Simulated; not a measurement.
# Trilayer ZrBr: surface electronic structure, part 3 of 4

Aim: the bands that angle-resolved photoemission would see on trilayer ZrBr, and the vacuum level.

DFT, PBEsol, plane-wave PAW, default files, scalar-relativistic (the session's first sound run).

So far, work function, upper face (eV): step 3 (relaxing the atoms) 4.05.

### Step 4. Bands by layer (continued)

The broadened DOS, unweighted empty DOS by E, zero at the Fermi level; read off at these points:

| E (eV) | broadened DOS, unweighted empty DOS (states/eV/cell) |
| --- | --- |
| -0.93 | 6.1e-5 |
| -0.82 | 4.5e-4 |
| -0.72 | 0.00274 |
| -0.62 | 0.0134 |
| -0.53 | 0.0537 |
| -0.42 | 0.176 |
| -0.33 | 0.473 |
| -0.23 | 1.05 |
| -0.12 | 1.96 |
| -0.03 | 3.10 |
| 0.07 | 4.22 |
| 0.17 | 5.15 |
| 0.28 | 5.85 |
| 0.38 | 6.51 |
| 0.47 | 7.29 |
| 0.57 | 8.23 |
| 0.68 | 9.18 |
| 0.78 | 9.92 |
| 0.88 | 10.3 |
| 0.97 | 10.2 |
| 1.07 | 9.91 |
| 1.18 | 9.42 |
| 1.27 | 8.82 |
| 1.38 | 8.14 |
| 1.48 | 7.37 |
| 1.57 | 6.59 |
| 1.68 | 5.90 |
| 1.77 | 5.40 |

Recipe: projected DOS times atomic cross section and asymmetry factor (linear light, 30° from the polarisation), occupied states only, Fermi edge at 77 K, a Lorentzian width of 0.1 eV growing by 0.03 eV per eV of binding energy, and a resolution of 0.45 eV. Each atom is damped by exp[−depth/(λ cos θ)], θ = 60° from the normal, λ from the universal curve. Curves are cut 10 eV under the photon energy, above any shell that the free atom's threshold puts out of reach, or at the lower edge of the window: 11.2 eV at 21.2 eV, 29.3 eV at 150 eV, 29.3 eV at 1486.7 eV and 29.3 eV at 5414.7 eV. A star in tables and legends marks shells that hold the states left over by the projection (0.7 % of the filled ones), a stand-in for orbitals that the files don't project on. Matrix elements of the solid and inelastic losses aren't modelled, nor non-dipole terms, which matter above 3 keV.

Share of each shell in the spectrum's area (%), by photon energy:

| shell | 21.2 eV | 150 eV | 1486.7 eV | 5414.7 eV |
| --- | --- | --- | --- | --- |
| Br 4s | 0.0 | 22.1 | 11.8 | 21.4 |
| Br 4p | 64.5 | 24.8 | 20.8 | 16.2 |
| Zr 5s | 0.1 | 1.2 | 0.8 | 1.5 |
| Zr 4p | 0.0 | 36.1 | 59.6 | 59.0 |
| Zr 4d | 35.4 | 15.7 | 6.8 | 1.7 |

Cross sections used, in Mb an electron:

| shell | 21.2 eV | 150 eV | 1486.7 eV | 5414.7 eV |
| --- | --- | --- | --- | --- |
| Br 4s | - | 0.046 | 0.0013 | 9.5e-5 |
| Br 4p | 3.2 | 0.026 | 8.7e-4 | 3.2e-5 |
| Zr 5s | 0.033 | 0.0092 | 2.2e-4 | 1.8e-5 |
| Zr 4p | - | 0.056 | 0.0024 | 1.1e-4 |
| Zr 4d | 5.5 | 0.047 | 5.6e-4 | 6.9e-6 |

Regions along c: top from 30.0 to 37.1 Å, middle from 17.5 to 23.8 Å.

States with weight above 0.08 nearest the zero at K of the zone, within the window kept, -7.0 to 2.6 eV (levels that the program groups as degenerate share a row):

| E (eV) | weight, total | weight, top | weight, middle |
| --- | --- | --- | --- |
| -1.40 | 1.00 | 0.14 | 0.45 |
| -0.74 | 2.00 | 0.24 | 0.92 |
| -0.72 | 2.00 | 0.50 | 0.01 |
| -0.69 | 2.00 | 0.26 | 1.01 |
| 0.66 | 1.00 | 0.04 | 0.43 |
| 0.75 | 1.00 | 0.07 | 0.28 |
| 0.90 | 1.00 | 0.43 | 0.05 |
| 0.91 | 1.00 | 0.40 | 0.08 |
| 1.02 | 1.00 | 0.03 | 0.56 |
| 1.03 | 1.00 | 0.04 | 0.34 |

States with weight above 0.08 nearest the zero at Γ of the zone, within the window kept, -7.0 to 2.6 eV (levels that the program groups as degenerate share a row):

| E (eV) | weight, total | weight, top | weight, middle |
| --- | --- | --- | --- |
| -1.37 | 1.00 | 0.05 | 0.48 |
| 0.67 | 1.00 | 0.19 | 0.24 |
| 0.67 | 1.00 | 0.25 | 0.00 |
| 0.69 | 1.00 | 0.06 | 0.72 |
| 0.71 | 2.00 | 0.14 | 1.36 |
| 0.71 | 2.00 | 0.50 | 0.00 |
| 0.72 | 2.00 | 0.35 | 0.60 |
| 1.08 | 2.00 | 0.27 | 0.86 |
| 1.10 | 2.00 | 0.50 | 0.00 |
| 1.12 | 2.00 | 0.24 | 0.92 |

The largest force component on a free atom is 0.091 eV/Å. The relaxation held a dispersion term that this run leaves out, so the two needn't agree; the term doesn't enter the levels. At the Fermi level the DOS is 7.19 states/eV a cell, and on the broadened curves Zr 4d holds 88 % of the total there.

### Step 5. With spin–orbit coupling

This step: DFT, PBEsol, plane-wave PAW, default files, with spin-orbit coupling.

Spin–orbit coupling splits and shifts levels of heavy atoms, so the bands are solved again with spinors.

Input file input.yaml:

```yaml
crystal:
  lattice:
    - [3.3538514489, 0.0, 0.0]
    - [-1.6769257244, 2.9045205553, 0.0]
    - [0.0, 0.0, 41.319028207]
  atoms:
    - { symbol: Br, position: [0.3333333333, 0.6666666667, 0.8018483594] }
    - { symbol: Zr, position: [0.6666666667, 0.3333333333, 0.7553429471] }
    - { symbol: Zr, position: [0.3333333333, 0.6666666667, 0.6959278141] }
    - { symbol: Br, position: [0.6666666667, 0.3333333333, 0.6496392191] }
    - { symbol: Br, position: [0.3333333333, 0.6666666667, 0.5759547866] }
    - { symbol: Zr, position: [0.6666666667, 0.3333333333, 0.5296743472] }
    - { symbol: Zr, position: [0.3333333333, 0.6666666667, 0.4703256528] }
    - { symbol: Br, position: [0.6666666667, 0.3333333333, 0.4240452134] }
    - { symbol: Br, position: [0.3333333333, 0.6666666667, 0.3503607809] }
    - { symbol: Zr, position: [0.6666666667, 0.3333333333, 0.3040721859] }
    - { symbol: Zr, position: [0.3333333333, 0.6666666667, 0.2446570529] }
    - { symbol: Br, position: [0.6666666667, 0.3333333333, 0.1981516406] }
kpoints:
  mp_grid: { grid: [12, 12, 1] }
  band_path:
    path:
      - [0.3333333333333, 0.3333333333333, 0.0]
      - [0.0, 0.0, 0.0]
      - [0.5, 0.0, 0.0]
      - [0.3333333333333, 0.3333333333333, 0.0]
    npoints: 20
scf:
  occupations: { method: fermi_dirac, width: 0.05 }
  n_extra_bands: 30
hamiltonian:
  xc: pbesol
  pseudopotentials: { kind: paw_fr }
output:
  forces: true
  write_potential: true
  volumetric_format: []
  fatbands: true
magnetization:
  noncollinear: true
  spin_orbit: true
```

Run with:

```bash
$ dft run input.yaml --threads 4 --pin off --max-ram 14336MiB --backend cpu --events-out ev --progress --plain --runs-dir out
```

Numbers of over 12 decimals in the logs are rounded to 6 here.

Output:

```text
[...]
non-collinear run that drives no moment, with spin-orbit: no starting moment large enough to seed its density (crystal.atoms[].spin), no starting occupations that ask for one, no magnetisation constraint and no magnetic field, so the semilocal B_xc is pinned to zero
Crystal: 12 atoms, lattice volume = 402.502 Å³
Basis set: ecut = 420 eV, 7951 PW (Γ), exchange–correlation on 48×48×576 points (8 copies of the dense FFT grid, shifted against one another)
Bands: 144, of which v1, the nominal top of the filled ones, is band 114 counted from 1 (113 counted from 0)
Symmetry: 12 space group operations + 12 with time reversal
[...]
k-points: 19 of 144
Projection manifold: j_resolved (fully-relativistic pseudo-atomic orbitals)
[...]
SCF iter   1: F=—  HF=-41213.918329 eV  |F-HF|=—  |Δ(HF+E_count)|=         —  Δρ=2.72e-2  dr2=2.71e1  dr2_m=0.00e0 (ungated)  ethr=3.10e-3  |M|=0.00e0 ∫|m|=0.00e0 μB  |m|>n=0.0e0 m-floor=0.0e0 τ_xc=0.0e0  β_m=1.00  ⟨swp⟩=7.7  Hψ=7334  notcnv=0  defer=60
[...]
spin=Noncollinear: LDOS preconditioning applied to the charge; magnetization (m_x, m_y, m_z) channels mix plain (no charge-response kernel on spin).
SCF iter   2: F=—  HF=-41212.398025 eV  |F-HF|=—  |Δ(HF+E_count)|=    1.52e0  Δρ=2.78e-2  dr2=1.44e1  dr2_m=0.00e0 (ungated)  ethr=3.10e-3  |M|=0.00e0 ∫|m|=0.00e0 μB  |m|>n=0.0e0 m-floor=0.0e0 τ_xc=0.0e0  β_m=0.71  ⟨swp⟩=6.0  Hψ=3581  notcnv=0  defer=228
[...]
SCF iter  10: F=-41209.563304 eV  HF=-41209.563304 eV  |F-HF|=5.47e-8  |Δ(HF+E_count)|=   6.18e-7  Δρ=2.03e-6  dr2=1.28e-8  dr2_m=0.00e0 (ungated)  ethr=8.77e-11  |M|=0.00e0 ∫|m|=0.00e0 μB  |m|>n=0.0e0 m-floor=0.0e0 τ_xc=0.0e0  ⟨swp⟩=22.5  Hψ=12645  notcnv=0
SCF 1 converged in 10 iterations: F = -41209.563304 eV  dr2 = 1.28e-8
[...]
WARN: The input density's exchange-correlation potential varies sharply where the density is thin. Do not read a vacuum level from v_tot or v_xc, or from such a field of the output density. On a cell that repeats whose density bears no net charge and no dipole along the vacuum's axis use v_es (v_loc + v_h of the components); under efield.dipole_correction with no amplitude use v_es + v_field, which holds any external [...]
SCF converged after 10 iterations
Magnetization: |M| = 0.0000 μB,  M = (+0.0000, +0.0000, +0.0000) μB
Absolute magnetization: 0.0000 μB (∫|m|)
  site 0: m = (+0.0000, +0.0000, +0.0000) μB, |m| = 0.0000 μB  (R = 1.13 Å)
  site 1: m = (+0.0000, +0.0000, +0.0000) μB, |m| = 0.0000 μB  (R = 1.13 Å)
  site 2: m = (+0.0000, +0.0000, +0.0000) μB, |m| = 0.0000 μB  (R = 1.12 Å)
  site 3: m = (+0.0000, +0.0000, +0.0000) μB, |m| = 0.0000 μB  (R = 1.12 Å)
  site 4: m = (+0.0000, +0.0000, +0.0000) μB, |m| = 0.0000 μB  (R = 1.12 Å)
  site 5: m = (+0.0000, +0.0000, +0.0000) μB, |m| = 0.0000 μB  (R = 1.12 Å)
  site 6: m = (+0.0000, +0.0000, +0.0000) μB, |m| = 0.0000 μB  (R = 1.12 Å)
  site 7: m = (+0.0000, +0.0000, +0.0000) μB, |m| = 0.0000 μB  (R = 1.12 Å)
  site 8: m = (+0.0000, +0.0000, +0.0000) μB, |m| = 0.0000 μB  (R = 1.12 Å)
  site 9: m = (+0.0000, +0.0000, +0.0000) μB, |m| = 0.0000 μB  (R = 1.12 Å)
  site 10: m = (+0.0000, +0.0000, +0.0000) μB, |m| = 0.0000 μB  (R = 1.13 Å)
  site 11: m = (+0.0000, +0.0000, +0.0000) μB, |m| = 0.0000 μB  (R = 1.13 Å)
Free energy (F): -41209.563304 eV
[...]
Internal energy: -41209.500314 eV  (E = F + TS)
E sigma→0 (E₀):  -41209.531809 eV
Entropy (-TS):   -0.062991 eV (-5.249 meV/atom)
Fermi energy:    6.245526 eV
[...]
--- Forces (eV/Å), atoms counted from 1 ---
  atom   1  Br    -0.00000000     0.00000000     0.09305097
  atom   2  Zr     0.00000000     0.00000000     0.07018199
  atom   3  Zr    -0.00000000    -0.00000000     0.02866692
  atom   4  Br    -0.00000000    -0.00000000    -0.01293542
  atom   5  Br    -0.00000000     0.00000000     0.01866350
  atom   6  Zr     0.00000000     0.00000000    -0.00659670
  atom   7  Zr     0.00000000    -0.00000000     0.00659670
  atom   8  Br    -0.00000000    -0.00000000    -0.01866350
  atom   9  Br     0.00000000     0.00000000     0.01293542
  atom  10  Zr     0.00000000     0.00000000    -0.02866692
  atom  11  Zr    -0.00000000    -0.00000000    -0.07018199
  atom  12  Br    -0.00000000    -0.00000000    -0.09305097
  max |Σ_I F_I| component: 5.55e-17 eV/Å
--- Band table (eV; the first three rows and the last of 19) ---
  k-point 0: bands = [... 110 lower, 6.8950, 6.8950, 6.9074, 6.9074, 6.9358, 6.9358, 6.9428, 6.9428, ... 26 higher]
  k-point 1: bands = [... 110 lower, 6.7329, 6.7329, 6.7395, 6.7395, 6.7764, 6.7764, 6.7801, 6.7801, ... 26 higher]
  k-point 2: bands = [... 110 lower, 6.3347, 6.3347, 6.3506, 6.3506, 6.3775, 6.3775, 6.3829, 6.3829, ... 26 higher]
  k-point 18: bands = [... 110 lower, 5.5530, 5.5530, 5.5792, 5.5792, 6.9005, 6.9005, 6.9909, 6.9909, ... 26 higher]
```

Run time: 15 min. Hardware: 4 threads of Arm Neoverse V1, shared host; peak memory 5.1 GiB.

This step gave:

```yaml
free_energy: -41209.5633 eV
energy_at_zero_smearing: -41209.5318 eV
smearing_term_ts: 0.06299 eV
fermi_energy: 6.246 eV
work_function_upper_face: 4.04 eV
work_function_lower_face: 4.04 eV
```

Electronic bands along the path, in eV, zero at the Fermi level; # counts the bands kept:

| point | #37 | #38 | #43 | #44 | #45 | #46 | #47 | #48 |
| --- | --- | --- | --- | --- | --- | --- | --- | --- |
| K | -0.72 | -0.72 | 0.66 | 0.66 | 0.74 | 0.74 | 0.87 | 0.87 |
| halfway | -0.51 | -0.51 | -0.06 | -0.06 | -0.04 | -0.04 | -0.04 | -0.04 |
| Γ | 0.65 | 0.65 | 0.69 | 0.69 | 0.70 | 0.70 | 0.70 | 0.70 |
| halfway | -0.40 | -0.40 | -0.05 | -0.05 | -0.03 | -0.03 | 0.00 | 0.00 |
| M | -1.11 | -1.11 | 0.72 | 0.72 | 0.73 | 0.73 | 0.74 | 0.74 |
| halfway | -1.05 | -1.05 | 0.85 | 0.85 | 0.85 | 0.85 | 0.87 | 0.87 |
| K | -0.72 | -0.72 | 0.66 | 0.66 | 0.74 | 0.74 | 0.87 | 0.87 |

Side by side:

| quantity | this run | base run | difference |
| --- | --- | --- | --- |
| work function, upper face (eV) | 4.04 | 4.0465 | -0.00650 |
| work function, lower face (eV) | 4.04 | 4.0465 | -0.00650 |

Of the bands kept, 12 cross the Fermi level on this path (spinor bands, one electron each).

### Step 6. Before relaxation

This step: DFT, PBEsol, plane-wave PAW, default files, scalar-relativistic.

The unrelaxed cell shows how much of the result comes from relaxation.

Input file input.yaml:

```yaml
crystal:
  lattice:
    - [3.454387154, 0.0, 0.0]
    - [-1.727193577, 2.99158703, 0.0]
    - [0.0, 0.0, 41.319028207]
  atoms:
    - { symbol: Br, position: [0.333333333, 0.666666667, 0.818485566] }
    - { symbol: Zr, position: [0.666666667, 0.333333333, 0.771601637] }
    - { symbol: Zr, position: [0.333333333, 0.666666667, 0.711897819] }
    - { symbol: Br, position: [0.666666667, 0.333333333, 0.66501389] }
    - { symbol: Br, position: [0.333333333, 0.666666667, 0.576735838] }
    - { symbol: Zr, position: [0.666666667, 0.333333333, 0.529851909] }
    - { symbol: Zr, position: [0.333333333, 0.666666667, 0.470148091] }
    - { symbol: Br, position: [0.666666667, 0.333333333, 0.423264162] }
    - { symbol: Br, position: [0.333333333, 0.666666667, 0.33498611] }
    - { symbol: Zr, position: [0.666666667, 0.333333333, 0.288102181] }
    - { symbol: Zr, position: [0.333333333, 0.666666667, 0.228398363] }
    - { symbol: Br, position: [0.666666667, 0.333333333, 0.181514434] }
kpoints:
  mp_grid: { grid: [12, 12, 1] }
scf:
  occupations: { method: fermi_dirac, width: 0.05 }
  n_extra_bands: 17
hamiltonian:
  xc: pbesol
  pseudopotentials: { kind: paw }
output:
  forces: true
  write_potential: true
  volumetric_format: []
  dos:
    projected: true
    de: 0.05
    e_range: [-30, 12]
    method: { smearing: { sigma: 0.15, scheme: gaussian } }
  eigenstates:
    kpoints:
      - [0.33333333, 0.33333333, 0.0]
      - [0.3125, 0.3125, 0.0]
      - [0.29166667, 0.29166667, 0.0]
      - [0.27083333, 0.27083333, 0.0]
      - [0.25, 0.25, 0.0]
      - [0.22916667, 0.22916667, 0.0]
      # [... 30 more points ...]
      - [0.375, 0.25, 0.0]
      - [0.35416667, 0.29166667, 0.0]
    e_range: [-8.0, 4.0]
    unfold:
      supercell_matrix: [[1, 0, 0], [0, 1, 0], [0, 0, 1]]
      layers:
        axis: 3
        edges: [0.084707, 0.25825, 0.423263, 0.576737, 0.741749, 0.915292]
```

Output:

```text
[...]
Crystal: 12 atoms, lattice volume = 426.995 Å³
Basis set: ecut = 420 eV, 8251 PW (Γ), exchange–correlation on 48×48×576 points (8 copies of the dense FFT grid, shifted against one another)
Bands: 74, of which v1, the nominal top of the filled ones, is band 57 counted from 1 (56 counted from 0)
Symmetry: 12 space group operations
[...]
k-points: 19 of 144
[...]
SCF iter   1: F=—  HF=-41202.433278 eV  |F-HF|=—  |Δ(HF+E_count)|=         —  Δρ=3.37e-3  dr2=2.37e-1  ethr=1.77e-3  ⟨swp⟩=7.0  Hψ=6284  notcnv=0  defer=5
[...]
SCF iter   8: F=-41202.436480 eV  HF=-41202.436480 eV  |F-HF|=1.89e-8  |Δ(HF+E_count)|=   5.06e-8  Δρ=1.90e-6  dr2=1.68e-8  ethr=8.77e-11  ⟨swp⟩=8.7  Hψ=10047  notcnv=0
SCF 1 converged in 8 iterations: F = -41202.436480 eV  dr2 = 1.68e-8
[...]
SCF converged after 8 iterations
Free energy (F): -41202.436480 eV
[...]
Internal energy: -41202.371323 eV  (E = F + TS)
E sigma→0 (E₀):  -41202.403902 eV
Entropy (-TS):   -0.065157 eV (-5.430 meV/atom)
Fermi energy:    5.652125 eV
[...]
--- Forces (eV/Å), atoms counted from 1 ---
  atom   1  Br    -0.00000000     0.00000000    -0.29302228
  atom   2  Zr    -0.00000000     0.00000000     0.14302323
  atom   3  Zr     0.00000000    -0.00000000    -0.14200155
  atom   4  Br     0.00000000    -0.00000000     0.28716825
  atom   5  Br    -0.00000000     0.00000000    -0.28720604
  atom   6  Zr     0.00000000     0.00000000     0.14258244
  atom   7  Zr     0.00000000    -0.00000000    -0.14258244
  atom   8  Br     0.00000000    -0.00000000     0.28720604
  atom   9  Br    -0.00000000     0.00000000    -0.28716825
  atom  10  Zr     0.00000000     0.00000000     0.14200155
  atom  11  Zr     0.00000000    -0.00000000    -0.14302323
  atom  12  Br     0.00000000    -0.00000000     0.29302228
  max |Σ_I F_I| component: 5.55e-17 eV/Å
--- Band table (eV; the first three rows and the last of 19) ---
  k-point 0: bands = [... 53 lower, 4.2542, 6.2324, 6.2324, 6.2333, 6.2333, 6.2345, 6.2345, 6.4010, ... 13 higher]
  k-point 1: bands = [... 53 lower, 4.3158, 6.0612, 6.0657, 6.0703, 6.1763, 6.1801, 6.1840, 6.2665, ... 13 higher]
  k-point 2: bands = [... 53 lower, 4.4750, 5.6824, 5.6986, 5.7144, 5.7994, 5.8060, 5.8130, 6.4185, ... 13 higher]
  k-point 18: bands = [... 53 lower, 4.9286, 4.9286, 4.9401, 4.9401, 6.3991, 6.4480, 6.5121, 6.5324, ... 13 higher]
```

Wall time 39 s (4 threads); peak memory 1.5 GiB; 2.4 min of CPU time.

This step gave:

- free energy: -41202.4365 eV
- energy at zero smearing: -41202.4039 eV
- smearing term TS: 0.06516 eV
- Fermi energy: 5.652 eV
- share of occupied states in no projected shell: 0.0076 of the occupied states in the window
- DOS at the Fermi level: 7.393 states/eV/cell
- work function, upper face: 4.138 eV
- work function, lower face: 4.138 eV

A(k,E), total over k along the path and E. Zero: Fermi level.

Ten even steps from '0' (0.1 eV⁻¹) to '9' (16.8 eV⁻¹), each cell a mean:
```
012432122322122223453100000000
000123432100000013420000000000
000000124431112443212222210000
443222222356775433211112234444
112321112477677521112221111111
000122334411111344320000000000
222223321000000012221000000122
444433321100000011222222234544
222221111222222221223455554322
000012222222222222222222110000
000000001123332111000000000000
000000001358996431000000000000
000000134353225334443211000000
000002421420001320113444420000
111243113200000041000011143111
557853342000000014322334447855
354335742110001124653222211353
853344223222222233352000000148
123310000122222210014421224431
000000000000000000000234431000
000000000000000000000000000000
000000000000000000000000000000
```
Columns: k along the path (Å⁻¹) from 0 to 2.87; rows upwards: E (eV) from -7.7 to 2.55.

Peaks of A(k,E) at the labelled points: for each region the eleven nearest the zero at most, each over 6 % of that point's highest, and the highest may be left out; weight and spread sum the levels within three half widths or 0.3 eV, so near peaks share levels. Peaks of the spectral function, the first 40 of 59 rows:

| point | weight on | E (eV) | A (1/eV) | weight near the peak | rms spread of levels (eV) |
| --- | --- | --- | --- | --- | --- |
| K | total | -5.52 | 18.07 | 12 | 0.114 |
| K | total | -4.66 | 13.42 | 6 | 0.007 |
| K | total | -1.36 | 7.179 | 3 | 0.001 |
| K | total | -0.72 | 13.2 | 6 | 0.009 |
| K | total | 0.86 | 11.21 | 6 | 0.065 |
| K | top | -5.66 | 2.798 | 2 | 0.117 |
| K | top | -5.48 | 2.893 | 2 | 0.117 |
| K | top | -4.68 | 2.246 | 1 | 0.003 |
| K | top | -1.36 | 1.196 | 0.5 | 0.001 |
| K | top | -0.72 | 2.201 | 1 | 0.008 |
| K | top | 0.86 | 2.012 | 0.999 | 0.046 |
| K | middle | -5.54 | 3.623 | 2.373 | 0.113 |
| K | middle | -4.66 | 2.431 | 1.077 | 0.005 |
| K | middle | -1.36 | 2.362 | 0.994 | 0.002 |
| K | middle | -0.72 | 4.251 | 1.939 | 0.012 |
| K | middle | 0.88 | 3.178 | 1.759 | 0.074 |
| Γ | total | -6.22 | 4.775 | 4 | 0.181 |
| Γ | total | -5.92 | 5.058 | 5 | 0.248 |
| Γ | total | -5.6 | 4.362 | 4 | 0.204 |
| Γ | total | -2.82 | 24.7 | 13 | 0.103 |
| Γ | total | -1.52 | 5.257 | 3 | 0.109 |
| Γ | total | 0.62 | 17.5 | 15 | 0.175 |
| Γ | total | 0.94 | 16.82 | 15 | 0.175 |
| Γ | top | -5.9 | 1.307 | 1 | 0.206 |
| Γ | top | -2.82 | 4.128 | 2.095 | 0.083 |
| Γ | top | -1.56 | 0.912 | 0.485 | 0.097 |
| Γ | top | 0.62 | 2.918 | 2.498 | 0.175 |
| Γ | top | 0.94 | 2.801 | 2.498 | 0.175 |
| Γ | middle | -6.28 | 1.013 | 0.777 | 0.19 |
| Γ | middle | -5.94 | 0.891 | 0.899 | 0.249 |
| Γ | middle | -5.48 | 0.945 | 0.599 | 0.167 |
| Γ | middle | -2.82 | 5.197 | 2.915 | 0.132 |
| Γ | middle | -2.12 | 1.313 | 0.81 | 0.171 |
| Γ | middle | -1.64 | 1.284 | 0.864 | 0.129 |
| Γ | middle | -1.42 | 1.418 | 0.864 | 0.129 |
| Γ | middle | 0.6 | 5.648 | 4.725 | 0.174 |
| Γ | middle | 0.94 | 5.137 | 4.725 | 0.174 |
| M | total | -6.46 | 11.29 | 6 | 0.058 |
| M | total | -4.84 | 9.977 | 6 | 0.095 |
| M | total | -3.64 | 11.99 | 6 | 0.046 |

The planar mean, electrostatic potential oscillates, so the rows of the table below give means over windows of 2 Å about each position, cut where the curve ends. Its maxima inside the range that stand out by 2 % of the span (Å: eV): 8.5: -3.27, 10.6: 0.0882, 12.9: -3.15, 15.6: 3.88, 18.4: -3.12, 20.7: 0.135, 23.0: -3.12, 25.7: 3.88, 28.4: -3.15, 30.7: 0.0882, 32.9: -3.27. Its minima: 7.5: -12.8, 9.5: -15.6, 11.9: -15.7, 13.8: -12.8, 17.5: -12.9, 19.4: -15.7, 22.0: -15.7, 23.8: -12.9, 27.5: -12.8, 29.4: -15.7, 31.9: -15.6, 33.9: -12.8.

From the Fermi level. Planar mean, electrostatic potential against z; means over each step:

z (Å), planar mean, electrostatic potential (eV) and a bar from the least value:
```
        0        4.1 ##############################
        2        4.1 ##############################
        4        4.1 ##############################
        6        2.4 ##########################
        8       -8.3 ##
       10       -7.6 ####
       12       -9.4 
       14       -6.5 #######
       16        2.1 ##########################
       18       -8.3 ##
       20       -7.5 ####
       22       -9.4 
       24       -6.4 #######
       26        2.1 #########################
       28       -8.4 ##
       30       -7.5 ####
       32       -9.4 
       34       -6.4 #######
       36        3.9 ##############################
       38        4.1 ##############################
       40        4.1 ##############################
```

Levels are drawn here with a half width of 0.15 eV, so heights of A(k,E) don't compare between steps with other widths.

Side by side:

| quantity | this run | base run | difference |
| --- | --- | --- | --- |
| work function, upper face (eV) | 4.1382 | 4.0465 | 0.0917 |
| work function, lower face (eV) | 4.1382 | 4.0465 | 0.0917 |
| DOS at the Fermi level (states/eV/cell) | 7.3932 | 7.1893 | 0.204 |

One result that differs is the work function, upper face, 4.14 eV against 4.05 eV.

[end of part 3 of 4]

[Logs are printed without paths, hosts, clocks, repeated set-up lines and the standing remarks that a program may print on its own settings, such as how far it seeks lower states.]

[Hosts, paths, dates, database ids (printed as entryN), source tags and the programs' standing remarks are cut or masked in the printed files.]

[Maps of the electrostatic potential energy from the program leave out the sawtooth potential of an applied field or a dipole correction, so their vacuum need not be flat; work functions include it.]
